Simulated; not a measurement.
## Magnetic state of hypothetical MnAl4 from several starts

Wanted: the moments of hypothetical MnAl4 and the energy of each order that was tried.

Program: an electronic-structure code. Level of theory: LDA; plane-wave spin-polarised DFT, collinear, default PAW files, relaxation of atoms and cell. Results are calculated unless marked as measured.

Report form: the programs' logs are mostly left out.

**1. Starting point**

The structure is cubic, space group Im-3m (No. 229). Conventional cell: a = 5.521 Å, b = 5.521 Å, c = 5.521 Å, α = 90.00°, β = 90.00°, γ = 90.00°. Nearest to Mn lie 8 Al at 2.39 Å. Nearest to Al lie 2 Mn at 2.39 Å. invented: MnGa4 (Im-3m) with Al for Ga. Farther neighbours are not listed.

**2. A first, coarse relaxation**

Cell and atoms are relaxed together, until forces and stress fall under their thresholds.

Contents of input.yaml:

```yaml
crystal:
  lattice:
    - [-2.760269, 2.760269, 2.760269]
    - [2.760269, -2.760269, 2.760269]
    - [2.760269, 2.760269, -2.760269]
  atoms:
    - { symbol: Mn, position: [0.0, 0.0, 0.0], spin: 3.5 }
    - { symbol: Al, position: [0.0, 0.0, 0.5] }
    - { symbol: Al, position: [0.0, 0.5, 0.0] }
    - { symbol: Al, position: [0.5, 0.0, 0.0] }
    - { symbol: Al, position: [0.5, 0.5, 0.5] }
magnetization:
  spin_polarized: true
kpoints:
  mp_grid: { grid: [6, 6, 6] }
hamiltonian:
  xc: lda
scf:
  occupations: { method: fermi_dirac, width: 0.15 }
  lower_state_search: "off"
relax:
  adjacent_minimum: "off"
  f_tol: 0.05
  max_steps: 40
  cell: { stress_tol: 0.5 }
```

Command:

```
> dft run input.yaml --threads 2 --pin off --max-ram 5120MiB --backend cpu --events-out ev --progress --plain --runs-dir out
```

The job ended after 4.4 s (2 threads of Arm Neoverse V2, shared host; peak memory 0.34 GiB; 8.3 s of CPU time).

Little changed from the start: no atom moved by 0.005 Å and no cell edge by 0.1 %.

**3. Relaxation**

The geometry of step 2 again, with the k-mesh and the force threshold changed.

Changes to input.yaml since step 2:

```diff
@@ -14,3 +14,3 @@
 kpoints:
-  mp_grid: { grid: [6, 6, 6] }
+  mp_grid: { grid: [10, 10, 10] }
 hamiltonian:
@@ -22,4 +22,4 @@
   adjacent_minimum: "off"
-  f_tol: 0.05
-  max_steps: 40
-  cell: { stress_tol: 0.5 }
+  f_tol: 0.01
+  max_steps: 60
+  cell: {}
```

Run time: 19 s. Hardware: 2 threads; peak memory 0.4 GiB; 36 s of CPU time.

Little changed from the start: no atom moved by 0.005 Å and no cell edge by 0.1 %.

**4. Run 1 (ferro +)**

The first start has every moment pointing the same way.

input.yaml, the sections that differ from step 3:

```yaml
crystal:
  lattice:
    - [-2.76066774, 2.76066774, 2.76066774]
    - [2.76066774, -2.76066774, 2.76066774]
    - [2.76066774, 2.76066774, -2.76066774]
  atoms:
    - { symbol: Mn, position: [0.0, 0.0, 0.0], spin: 3.5 }
    - { symbol: Al, position: [0.0, 0.0, 0.5] }
    - { symbol: Al, position: [0.0, 0.5, 0.0] }
    - { symbol: Al, position: [0.5, 0.0, 0.0] }
    - { symbol: Al, position: [0.5, 0.5, 0.5] }
checkpoint:
  write: ground.run
  compress: false
  write_wavefunctions: false
  write_every: 100000
# magnetization, kpoints, hamiltonian, scf: as in step 3
# relax: removed
```

Elapsed: 8 s, on 2 threads; peak memory 0.39 GiB; 15 s of CPU time.

The site moment vanishes on all atoms.

The run ends non-magnetic by the rule used here (no moment over 0.15 μB; the largest is 0.000).

**5. Start 2: antiferro q=(0,0,1/2) +−**

Wavevectors q are in fractions of the reciprocal vectors of the first cell as typed.

Opposed moments come next; the k mesh has the same density, so that energies compare.

This order needs a doubled cell of 10 atoms.

input.yaml, the sections that differ from step 4:

```yaml
crystal:
  lattice:
    - [-2.76066774, 2.76066774, 2.76066774]
    - [2.76066774, -2.76066774, 2.76066774]
    - [5.52133548, 5.52133548, -5.52133548]
  atoms:
    - { symbol: Mn, position: [0.0, 0.0, 0.0], spin: 3.5 }
    - { symbol: Mn, position: [0.0, 0.0, 0.5], spin: -3.5 }
    - { symbol: Al, position: [0.0, 0.0, 0.25] }
    - { symbol: Al, position: [0.0, 0.0, 0.75] }
    - { symbol: Al, position: [0.0, 0.5, 0.0] }
    - { symbol: Al, position: [0.0, 0.5, 0.5] }
    - { symbol: Al, position: [0.5, 0.0, 0.0] }
    - { symbol: Al, position: [0.5, 0.0, 0.5] }
    - { symbol: Al, position: [0.5, 0.5, 0.25] }
    - { symbol: Al, position: [0.5, 0.5, 0.75] }
kpoints:
  mp_grid: { grid: [10, 10, 5] }
# magnetization, hamiltonian, scf, checkpoint: as in step 4
```

Wall time 30 s (2 threads); peak memory 0.94 GiB; 60 s of CPU time.

The site moment vanishes on all atoms.

The run ends non-magnetic by the rule used here (no moment over 0.15 μB; the largest is 0.000).

**6. Results**

```json
{
 "lowest state found": "non-magnetic",
 "starts that kept a moment": "0 of 2"
}
```

In words: None of the 2 starts keeps a moment, so these runs find no magnetism at this level; orders in larger cells may still exist. The runs' energies spread over under 0.001 meV an atom. Over both relaxations the volume changed by +0.0 %. The shortest Mn–Mn distance went from 4.78 to 4.78 Å.

What this leaves open: Only free energies at a smearing of 0.15 eV are compared; with states at the Fermi level the differences shift at zero width. Only 1 distinct collinear end states were compared; further patterns, canted and longer-period orders are not in the ranking. The program's own search for lower states was off in the run that this rests on. The compound is invented; its stability against other structures was not tested.

[Logs and program files are shortened in this print: banners, set-up blocks, solver, clock and traceback lines can be left out without a mark of their own.]

[Logs are printed without paths, hosts, clocks, repeated set-up lines and the standing remarks that a program may print on its own settings, such as how far it seeks lower states.]

[Hosts, paths, dates, database ids (printed as entryN), source tags and the programs' standing remarks are cut or masked in the printed files.]

[Where a cell is said to come from a database of computed structures, the database is the Materials Project.]
